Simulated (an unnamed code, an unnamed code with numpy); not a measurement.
# Electron–phonon renormalisation of the gap of FeS2 (Marcasite), part 4 of 5

Aim: by how much do lattice vibrations shift the gap of FeS2 (Marcasite) at 0 K and on heating? The cell was relaxed beforehand at this level; its volume lies 5.5 % under that of the starting entry.

unnamed code; DFT LDA, scalar-relativistic, plane waves, PAW.

So far. Step 8 (Thermal line, sign -1): The run ends at a pressure of 0.95 GPa. Step 11 (Reference at rest, 72 atoms): The run ends at a pressure of 0.00 GPa.

The database entry behind the starting cell differs from later determinations by our own check (an axis about 0.6 % short against later determinations), so it need not match the best structure at ambient conditions.

### Step 13. Phonons, k-mesh 6×6×8, q mesh 3×2×4

This step: DFT LDA, scalar-relativistic, plane waves, PAW (unnamed code).

System of this step: FeS2 (Marcasite). The structure is orthorhombic, space group Pnnm (No. 58). Conventional cell: a = 4.335 Å, b = 5.294 Å, c = 3.320 Å, α = 90.00°, β = 90.00°, γ = 90.00°. Nearest to Fe lie 6 S at 2.17 to 2.19 Å. S has 3 Fe at 2.17 to 2.19 Å and 1 S at 2.24 Å nearest. Farther neighbours and most contacts between anions are not listed.

The input, input.yaml:

```yaml
crystal:
  lattice:
    - [4.3345402611, 0.0, 0.0]
    - [0.0, 5.2942397825, 0.0]
    - [0.0, 0.0, 3.3196632678]
  atoms:
    - { symbol: Fe, position: [0.0, 0.0, 0.0] }
    - { symbol: Fe, position: [0.5, 0.5, 0.5] }
    - { symbol: S, position: [0.2077948612, 0.3739180694, 0.0] }
    - { symbol: S, position: [0.2922051388, 0.8739180694, 0.5] }
    - { symbol: S, position: [0.7922051388, 0.6260819306, 0.0] }
    - { symbol: S, position: [0.7077948612, 0.1260819306, 0.5] }
kpoints:
  mp_grid: { grid: [6, 6, 8] }
hamiltonian:
  xc: lda
scf:
  occupations: { method: fixed }
output:
  eigenvalues: true
phonons:
  method: dfpt
  qmesh: [3, 2, 4]
  temperatures: { t_max: 1000, t_step: 50 }
  qpath:
    path:
      - [[0.0, 0.0, 0.0], [0.0, 0.0, 0.5], [0.5, 0.0, 0.5], [0.5, 0.0, 0.0], [0.0, 0.0, 0.0], [0.0, 0.5, 0.0], [0.0, 0.5, 0.5], [0.5, 0.5, 0.5], [0.5, 0.5, 0.0], [0.0, 0.5, 0.0]]
      - [[0.5, 0.0, 0.0], [0.5, 0.5, 0.0]]
      - [[0.0, 0.5, 0.5], [0.0, 0.0, 0.5]]
    npoints: 10
```

Command:

```sh
$ dft run input.yaml --threads 16 --pin off --max-ram 61440MiB --backend cuda --events-out ev --progress --plain --runs-dir out
```

Numbers of over 12 decimals in the logs are rounded to 6 here.

Log:

```text
[...]
Crystal: 6 atoms, lattice volume = 76.180 Å³
Basis set: ecut = 420 eV, 1497 PW (Γ), exchange–correlation on 60×72×48 points (8 copies of the dense FFT grid, shifted against one another)
Bands: 34, of which v1, the nominal top of the filled ones, is band 28 counted from 1 (27 counted from 0)
Symmetry: 8 space group operations
k-points: 80 of 288
[...]
332.58      1             0.0000
        339.49      1             8.0939
        343.66      1             0.0000
        344.15      1             0.0000
        381.99      1            11.2194
        401.12      1             0.0000
        403.57      1            22.2151
        406.16      1             0.0000
        409.98      1             0.0000
        424.10      1            43.1968
        476.95      1            27.7897
        496.72      1             0.0000
--- Phonons (arbitrary-q DFPT): 12 irreducible q on the 3×2×4 mesh ---
[...]
interpolated dispersion: 114 rows × 18 modes
[...]
[key lines of the parts left out:]
SCF converged after 11 iterations
```

Run time: 22 s. Hardware: 1 × NVIDIA GB200 with 16 threads of Arm Neoverse V2, shared host; peak memory 3 GiB.

LO-TO term included. The phonon branches at the labelled points (cm⁻¹):

| point | branch 1 | branch 2 | branch 3 | branch 4 | branch 15 | branch 16 | branch 17 | branch 18 |
| --- | --- | --- | --- | --- | --- | --- | --- | --- |
| Γ | 0 | 0 | 0 | 215 | 410 | 424 | 477 | 497 |
| halfway | 117 | 145 | 197 | 283 | 414 | 416 | 465 | 477 |
| X | 231 | 231 | 265 | 265 | 410 | 410 | 450 | 450 |
| halfway | 228 | 228 | 248 | 248 | 405 | 405 | 448 | 448 |
| S | 210 | 210 | 244 | 244 | 414 | 414 | 440 | 440 |
| halfway | 203 | 203 | 224 | 224 | 420 | 420 | 460 | 460 |
| Y | 178 | 178 | 197 | 197 | 435 | 435 | 463 | 463 |
| halfway | 104 | 107 | 148 | 207 | 427 | 428 | 448 | 484 |
| Γ | 0 | 0 | 0 | 215 | 424 | 431 | 454 | 497 |
| halfway | 70 | 90 | 146 | 192 | 413 | 423 | 490 | 494 |
| Z | 137 | 137 | 166 | 166 | 416 | 416 | 487 | 487 |
| halfway | 195 | 195 | 225 | 225 | 418 | 418 | 464 | 464 |
| U | 254 | 254 | 277 | 277 | 418 | 418 | 423 | 423 |
| halfway | 253 | 253 | 271 | 271 | 416 | 416 | 442 | 442 |
| R | 238 | 238 | 282 | 282 | 407 | 407 | 457 | 457 |
| halfway | 232 | 232 | 247 | 247 | 429 | 429 | 457 | 457 |
| T | 183 | 183 | 228 | 228 | 439 | 439 | 460 | 460 |
| halfway | 160 | 160 | 188 | 188 | 430 | 430 | 474 | 474 |
| Z | 137 | 137 | 166 | 166 | 416 | 416 | 487 | 487 |
| jump to Y | 178 | 178 | 197 | 197 | 435 | 435 | 463 | 463 |
| halfway | 180 | 180 | 215 | 215 | 440 | 440 | 460 | 460 |
| T | 183 | 183 | 228 | 228 | 439 | 439 | 460 | 460 |
| jump to U | 254 | 254 | 277 | 277 | 418 | 418 | 423 | 423 |
| halfway | 245 | 245 | 271 | 271 | 414 | 414 | 439 | 439 |
| X | 231 | 231 | 265 | 265 | 410 | 410 | 450 | 450 |

The highest branch reaches 497 cm⁻¹ on this path, at Γ. No branch goes imaginary on this path.

### Step 14. Reference at rest, 144 atoms

System of this step: FeS2 (Marcasite). The cell holds 144 atoms: 48 Fe and 96 S. Its edges and angles: a = 13.004 Å, b = 10.588 Å, c = 13.279 Å, α = 90.0°, β = 90.0°, γ = 90.0°. It derives from FeS2, repeated 3×2×4.

The input, input.yaml:

```yaml
crystal:
  lattice:
    - [13.0036207833, 0.0, 0.0]
    - [0.0, 10.588479565, 0.0]
    - [0.0, 0.0, 13.2786530712]
  atoms:
    - { symbol: Fe, position: [0.0, 0.0, 0.0] }
    - { symbol: Fe, position: [0.3333333333, 0.0, 0.0] }
    - { symbol: Fe, position: [0.6666666667, 0.0, 0.0] }
    - { symbol: Fe, position: [0.0, 0.5, 0.0] }
    - { symbol: Fe, position: [0.3333333333, 0.5, 0.0] }
    - { symbol: Fe, position: [0.6666666667, 0.5, 0.0] }
    - { symbol: Fe, position: [0.0, 0.0, 0.25] }
    - { symbol: Fe, position: [0.3333333333, 0.0, 0.25] }
    - { symbol: Fe, position: [0.6666666667, 0.0, 0.25] }
    - { symbol: Fe, position: [0.0, 0.5, 0.25] }
    - { symbol: Fe, position: [0.3333333333, 0.5, 0.25] }
    - { symbol: Fe, position: [0.6666666667, 0.5, 0.25] }
    - { symbol: Fe, position: [0.0, 0.0, 0.5] }
    - { symbol: Fe, position: [0.3333333333, 0.0, 0.5] }
    - { symbol: Fe, position: [0.6666666667, 0.0, 0.5] }
    - { symbol: Fe, position: [0.0, 0.5, 0.5] }
    - { symbol: Fe, position: [0.3333333333, 0.5, 0.5] }
    - { symbol: Fe, position: [0.6666666667, 0.5, 0.5] }
    - { symbol: Fe, position: [0.0, 0.0, 0.75] }
    - { symbol: Fe, position: [0.3333333333, 0.0, 0.75] }
    - { symbol: Fe, position: [0.6666666667, 0.0, 0.75] }
    - { symbol: Fe, position: [0.0, 0.5, 0.75] }
    - { symbol: Fe, position: [0.3333333333, 0.5, 0.75] }
    - { symbol: Fe, position: [0.6666666667, 0.5, 0.75] }
    - { symbol: Fe, position: [0.1666666667, 0.25, 0.125] }
    - { symbol: Fe, position: [0.5, 0.25, 0.125] }
    - { symbol: Fe, position: [0.8333333333, 0.25, 0.125] }
    - { symbol: Fe, position: [0.1666666667, 0.75, 0.125] }
    - { symbol: Fe, position: [0.5, 0.75, 0.125] }
    - { symbol: Fe, position: [0.8333333333, 0.75, 0.125] }
[... 108 atom lines left out ...]
    - { symbol: S, position: [0.2359316204, 0.0630409653, 0.875] }
    - { symbol: S, position: [0.5692649537, 0.0630409653, 0.875] }
    - { symbol: S, position: [0.9025982871, 0.0630409653, 0.875] }
    - { symbol: S, position: [0.2359316204, 0.5630409653, 0.875] }
    - { symbol: S, position: [0.5692649537, 0.5630409653, 0.875] }
    - { symbol: S, position: [0.9025982871, 0.5630409653, 0.875] }
kpoints:
  mp_grid: { grid: [2, 2, 2] }
hamiltonian:
  xc: lda
scf:
  occupations: { method: gaussian, width: 0.01 }
  n_extra_bands: 36
output:
  stress: true
  eigenvalues: true
  eigenstates: { kpoints: [[0.807109367, 1.0, 1.0], [0.0, 0.0, 0.0]] }
```

Log:

```text
[...]
Crystal: 144 atoms, lattice volume = 1828.319 Å³
Basis set: ecut = 420 eV, 35733 PW (Γ)
Bands: 708, of which v1, the nominal top of the filled ones, is band 672 counted from 1 (671 counted from 0)
Symmetry: 192 space group operations
[...]
k-points: 8
[...]
SCF iter   1: F=—  HF=-295748.607837 eV  |F-HF|=—  |Δ(HF+E_count)|=         —  Δρ=1.09e-2  dr2=1.13e0  ethr=1.77e-3  ⟨swp⟩=5.8  Hψ=23127  notcnv=0
[...]
SCF iter   9: F=-295748.244603 eV  HF=-295748.244603 eV  |F-HF|=5.70e-9  |Δ(HF+E_count)|=   8.49e-8  Δρ=9.91e-7  dr2=7.71e-9  ethr=7.44e-12  ⟨swp⟩=6.0  Hψ=25530  notcnv=0
SCF 1 converged in 9 iterations: F = -295748.244603 eV  dr2 = 7.71e-9
[...]
SCF converged after 9 iterations
Free energy (F): -295748.244603 eV
[...]
Internal energy: -295748.244603 eV  (E = F + TS)
E sigma→0 (E₀):  -295748.244603 eV
Fermi energy:    13.920057 eV
[...]
```

Run time: 8.2 s. Hardware: 1 × NVIDIA GB200 with 16 threads; peak memory 2 GiB.

From the run's Fermi level; bands 1 to 672 are filled. Levels at the listed points:

| k1 | k2 | k3 | band 670 (eV) | band 671 (eV) | band 672 (eV) | band 673 (eV) | band 674 (eV) | band 675 (eV) |
| --- | --- | --- | --- | --- | --- | --- | --- | --- |
| 0.8071 | 1 | 1 | -0.4992 | -0.4992 | -0.4158 | 0.5066 | 0.5066 | 0.681 |
| 0 | 0 | 0 | -0.5064 | -0.506 | -0.506 | 0.4812 | 0.4812 | 0.6196 |

The run ends at a pressure of 0.00 GPa.

### Step 15. The gap's renormalisation, supercell 3×2×4, supercell k mesh 2×2×2

This step: DFT LDA, scalar-relativistic, plane waves, PAW (unnamed code with numpy post-processing).

Fixed cell; edges from the mean electrostatic potential; means over the degenerate sets; no Froehlich term for waves longer than the supercell. Renormalisation, by row:

| T (K) | pairs of lines | gap shift (meV) | standard error (meV) | valence edge (meV) | conduction edge (meV) | potential energy (meV/atom) | harmonic value (meV/atom) | pressure change (GPa) |
| --- | --- | --- | --- | --- | --- | --- | --- | --- |
| 0 | 2 | -101.8 | 3.9 | 75.3 | -26.5 | 31.55 | 31.51 | 0.94 |
| 300 | 2 | -145.1 | 1.8 | 105.3 | -39.8 | 47.2 | 47.17 | 1.35 |
| 600 | 2 | -237.9 | 6 | 166.8 | -71.1 | 81.57 | 81.52 | 2.31 |

### Step 16. Another volume, V/V0 0.985

A slightly different volume, for the modes' and the gap's change with it.

This step: DFT LDA, scalar-relativistic, plane waves, PAW (unnamed code).

System of this step: FeS2 (Marcasite). Symmetry: Pnnm, No. 58, orthorhombic system. The conventional cell has a = 4.313 Å, b = 5.268 Å, c = 3.303 Å, α = 90.00°, β = 90.00°, γ = 90.00°. Fe has 6 S at 2.16 to 2.18 Å nearest. S has 3 Fe at 2.16 to 2.18 Å and 1 S at 2.23 Å nearest. Farther neighbours and most contacts between anions are not listed.

The input, input.yaml:

```yaml
crystal:
  lattice:
    - [4.3127582841, 0.0, 0.0]
    - [0.0, 5.2676351134, 0.0]
    - [0.0, 0.0, 3.3029812613]
  atoms:
    - { symbol: Fe, position: [0.0, 0.0, 0.0] }
    - { symbol: Fe, position: [0.5, 0.5, 0.5] }
    - { symbol: S, position: [0.2077948612, 0.3739180694, 0.0] }
    - { symbol: S, position: [0.2922051388, 0.8739180694, 0.5] }
    - { symbol: S, position: [0.7922051388, 0.6260819306, 0.0] }
    - { symbol: S, position: [0.7077948612, 0.1260819306, 0.5] }
kpoints:
  mp_grid: { grid: [6, 6, 8] }
hamiltonian:
  xc: lda
scf:
  occupations: { method: fixed }
output:
  forces: true
  stress: true
  eigenvalues: true
relax:
  adjacent_minimum: "off"
  f_tol: 0.001
  max_steps: 60
  cell: { stress_tol: 0.01, fix: [volume] }
```

Log:

```text
[...]
Crystal: 6 atoms, lattice volume = 75.037 Å³
Basis set: ecut = 420 eV, 1461 PW (Γ)
Bands: 34, of which v1, the nominal top of the filled ones, is band 28 counted from 1 (27 counted from 0)
Symmetry: 8 space group operations
[...]
k-points: 80 of 288
[...]
cell:  # Å, volume = 75.0373 Å³
    - [4.309980, 0.0, 0.0]
    - [0.0, 5.269808, 0.0]
    - [0.0, 0.0, 3.303748]
  atoms:
    - { symbol: Fe, position: [0, 0, 0.0] }
    - { symbol: Fe, position: [0.5, 0.5, 0.5] }
    - { symbol: S, position: [0.207304, 0.374006, 0.0] }
    - { symbol: S, position: [0.292696, 0.874006, 0.5] }
    - { symbol: S, position: [0.792696, 0.625994, 0.0] }
    - { symbol: S, position: [0.707304, 0.125994, 0.5] }
[key lines of the parts left out:]
SCF converged after 6 iterations
Free energy (F): -12322.833470 eV
Fermi energy:    13.728715 eV
P = ⅓ Tr σ = 2.8964 GPa (28.964 kbar)
```

It took 4 s on 1 × NVIDIA GB200 with 16 threads; peak memory 1.1 GiB; 11 s of CPU time.

Little changed from the start: no atom moved by 0.005 Å and no cell edge by 0.1 %.

This step gave:

```yaml
free_energy: -12322.8335 eV
pressure: 2.896 GPa
energy_per_atom: -2053.8056 eV
volume_per_atom: 12.51 Å³
gap_on_the_ground_state_mesh: 1.013 eV
direct_gap_on_the_ground_state_mesh: 1.332 eV
```

### Step 17. Band edges at this volume, V/V0 0.985

The input, input.yaml:

```yaml
crystal:
  lattice:
    - [4.3099802881, 0.0, 0.0]
    - [0.0, 5.269807543, 0.0]
    - [0.0, 0.0, 3.3037476953]
  atoms:
    - { symbol: Fe, position: [0.0, 0.0, 0.0] }
    - { symbol: Fe, position: [0.5, 0.5, 0.5] }
    - { symbol: S, position: [0.207303631, 0.3740061124, 0.0] }
    - { symbol: S, position: [0.292696369, 0.8740061124, 0.5] }
    - { symbol: S, position: [0.792696369, 0.6259938876, 0.0] }
    - { symbol: S, position: [0.707303631, 0.1259938876, 0.5] }
kpoints:
  mp_grid: { grid: [6, 6, 8] }
hamiltonian:
  xc: lda
scf:
  occupations: { method: gaussian, width: 0.01 }
  n_extra_bands: 12
output:
  eigenvalues: true
  eigenstates: { kpoints: [[-0.397630211, 0.0, 0.0], [0.0, 0.5, 0.5]] }
checkpoint:
  read: start.run
  write: ck
  compress: false
  write_wavefunctions: false
  write_every: 100000
```

Log:

```text
[...]
GPU FFT provider: cuFFT
GPU libraries: cuBLAS 13.8.1, cuFFT 12.4.0, cuSOLVER 12.3.2
[...]
Crystal: 6 atoms, lattice volume = 75.037 Å³
Basis set: ecut = 420 eV, 1461 PW (Γ)
Bands: 40, of which v1, the nominal top of the filled ones, is band 28 counted from 1 (27 counted from 0)
Symmetry: 8 space group operations
[...]
k-points: 80 of 288
[...]
GPU buffer pool allocated for 25920 grid points (all kernels)
[...]
SCF iter   7: F=-12322.833470 eV  HF=-12322.833470 eV  |F-HF|=0.00e0  |Δ(HF+E_count)|=    0.00e0  Δρ=2.34e-9  dr2=4.90e-15  ethr=1.00e-12  ⟨swp⟩=1.0  Hψ=6720  notcnv=0
SCF 1 converged in 7 iterations: F = -12322.833470 eV  dr2 = 4.90e-15
[...]
SCF converged after 7 iterations
Free energy (F): -12322.833470 eV
[...]
Internal energy: -12322.833470 eV  (E = F + TS)
E sigma→0 (E₀):  -12322.833470 eV
Fermi energy:    14.235206 eV
[...]
--- Band table (eV; the first three rows and the last of 80) ---
  k-point 0: bands = [... 24 lower, 12.6145, 12.7995, 12.8002, 13.1806, 14.8560, 15.3537, 16.7006, 17.1421, ... 8 higher]
  k-point 1: bands = [... 24 lower, 12.6518, 12.7279, 13.3723, 13.4184, 15.1080, 15.4170, 16.5261, 16.9266, ... 8 higher]
  k-point 2: bands = [... 24 lower, 12.5609, 12.6070, 13.5634, 13.7037, 15.3784, 15.5437, 15.5906, 16.5339, ... 8 higher]
  k-point 79: bands = [... 24 lower, 12.9998, 12.9998, 13.2720, 13.2720, 15.4090, 15.4090, 16.0858, 16.0858, ... 8 higher]
```

It took 2.7 s on 1 × NVIDIA GB200 with 16 threads; peak memory 1.1 GiB.

From the run's Fermi level; bands 1 to 28 are filled. Levels at the listed points:

| k1 | k2 | k3 | band 26 (eV) | band 27 (eV) | band 28 (eV) | band 29 (eV) | band 30 (eV) | band 31 (eV) |
| --- | --- | --- | --- | --- | --- | --- | --- | --- |
| -0.3976 | 0 | 0 | -1.309 | -1.04 | -0.4266 | 1.33 | 1.434 | 1.472 |
| 0 | 0.5 | 0.5 | -2.252 | -0.9875 | -0.9875 | 0.5064 | 0.5064 | 1.922 |

At this level the gap is 1.01 eV on the k-mesh of the self-consistent run, which can miss the band edges.

### Step 18. Phonons, k-mesh 6×6×8, q mesh 3×2×4 (run 2)

input.yaml, the sections that differ from step 17:

```yaml
scf:
  occupations: { method: fixed }
output:
  eigenvalues: true
phonons:
  method: dfpt
  qmesh: [3, 2, 4]
  temperatures: { t_max: 1000, t_step: 50 }
  qpath:
    path:
      - [[0.0, 0.0, 0.0], [0.0, 0.0, 0.5], [0.5, 0.0, 0.5], [0.5, 0.0, 0.0], [0.0, 0.0, 0.0], [0.0, 0.5, 0.0], [0.0, 0.5, 0.5], [0.5, 0.5, 0.5], [0.5, 0.5, 0.0], [0.0, 0.5, 0.0]]
      - [[0.5, 0.0, 0.0], [0.5, 0.5, 0.0]]
      - [[0.0, 0.5, 0.5], [0.0, 0.0, 0.5]]
    npoints: 10
# crystal, kpoints, hamiltonian: as in step 17
# checkpoint: removed
```

Log:

```text
[...]
Crystal: 6 atoms, lattice volume = 75.037 Å³
Basis set: ecut = 420 eV, 1461 PW (Γ), exchange–correlation on 60×72×48 points (8 copies of the dense FFT grid, shifted against one another)
Bands: 34, of which v1, the nominal top of the filled ones, is band 28 counted from 1 (27 counted from 0)
Symmetry: 8 space group operations
k-points: 80 of 288
[...]
343.88      1             0.0000
        346.60      1             8.5319
        350.07      1             0.0000
        350.30      1             0.0000
        385.71      1            11.2630
        411.90      1             0.0000
        415.54      1             0.0000
        416.82      1            21.6183
        421.95      1             0.0000
        435.58      1            43.0276
        487.96      1            27.9959
        507.08      1             0.0000
--- Phonons (arbitrary-q DFPT): 12 irreducible q on the 3×2×4 mesh ---
[...]
interpolated dispersion: 114 rows × 18 modes
[...]
[key lines of the parts left out:]
SCF converged after 11 iterations
```

The job ended after 17 s (1 × NVIDIA GB200 with 16 threads; peak memory 3 GiB).

### Step 19. Another volume, V/V0 1.015

A slightly different volume, for the modes' and the gap's change with it.

The cell differs from the one that the last finished run ended in (a 4.310 → 4.356 Å, b 5.270 → 5.321 Å, c 3.304 → 3.336 Å).

The input, input.yaml:

```yaml
crystal:
  lattice:
    - [4.356105493, 0.0, 0.0]
    - [0.0, 5.3205797175, 0.0]
    - [0.0, 0.0, 3.3361792774]
  atoms:
    - { symbol: Fe, position: [0.0, 0.0, 0.0] }
    - { symbol: Fe, position: [0.5, 0.5, 0.5] }
    - { symbol: S, position: [0.2077948612, 0.3739180694, 0.0] }
    - { symbol: S, position: [0.2922051388, 0.8739180694, 0.5] }
    - { symbol: S, position: [0.7922051388, 0.6260819306, 0.0] }
    - { symbol: S, position: [0.7077948612, 0.1260819306, 0.5] }
kpoints:
  mp_grid: { grid: [6, 6, 8] }
hamiltonian:
  xc: lda
scf:
  occupations: { method: fixed }
output:
  forces: true
  stress: true
  eigenvalues: true
relax:
  adjacent_minimum: "off"
  f_tol: 0.001
  max_steps: 60
  cell: { stress_tol: 0.01, fix: [volume] }
```

Log:

```text
[...]
Crystal: 6 atoms, lattice volume = 77.323 Å³
Basis set: ecut = 420 eV, 1517 PW (Γ)
Bands: 34, of which v1, the nominal top of the filled ones, is band 28 counted from 1 (27 counted from 0)
Symmetry: 8 space group operations
[...]
k-points: 80 of 288
[...]
cell:  # Å, volume = 77.3226 Å³
    - [4.359020, 0.0, 0.0]
    - [0.0, 5.318482, 0.0]
    - [0.0, 0.0, 3.335263]
  atoms:
    - { symbol: Fe, position: [0, 0, 0.0] }
    - { symbol: Fe, position: [0.500000, 0.5, 0.500000] }
    - { symbol: S, position: [0.208288, 0.373815, 0.0] }
    - { symbol: S, position: [0.291712, 0.873815, 0.500000] }
    - { symbol: S, position: [0.791712, 0.626185, 0.0] }
    - { symbol: S, position: [0.708288, 0.126185, 0.500000] }
[key lines of the parts left out:]
SCF converged after 8 iterations
Free energy (F): -12322.834022 eV
Fermi energy:    13.156570 eV
P = ⅓ Tr σ = -2.6603 GPa (-26.603 kbar)
```

Elapsed: 5.1 s, on 1 × NVIDIA GB200 with 16 threads; peak memory 1.2 GiB.

Little changed from the start: no atom moved by 0.005 Å and no cell edge by 0.1 %.

This step gave:

```
free energy                         : -12322.8340 eV
pressure                            : -2.660 GPa
energy per atom                     : -2053.8057 eV
volume per atom                     : 12.89 Å³
gap on the ground-state mesh        : 0.9139 eV
direct gap on the ground-state mesh : 1.251 eV
```

For the gap on the ground-state mesh, step 16 gave 1.01 eV; this run, with V/V0 1.015, gives 0.914 eV.

[end of part 4 of 5]

[Launcher and loader lines and one remark on files are left out of these logs.]

[Logs are printed without paths, hosts, clocks, repeated set-up lines and the standing remarks that a program may print on its own settings, such as how far it seeks lower states.]

[Hosts, paths, dates, database ids (printed as entryN), source tags and the programs' standing remarks are cut or masked in the printed files.]
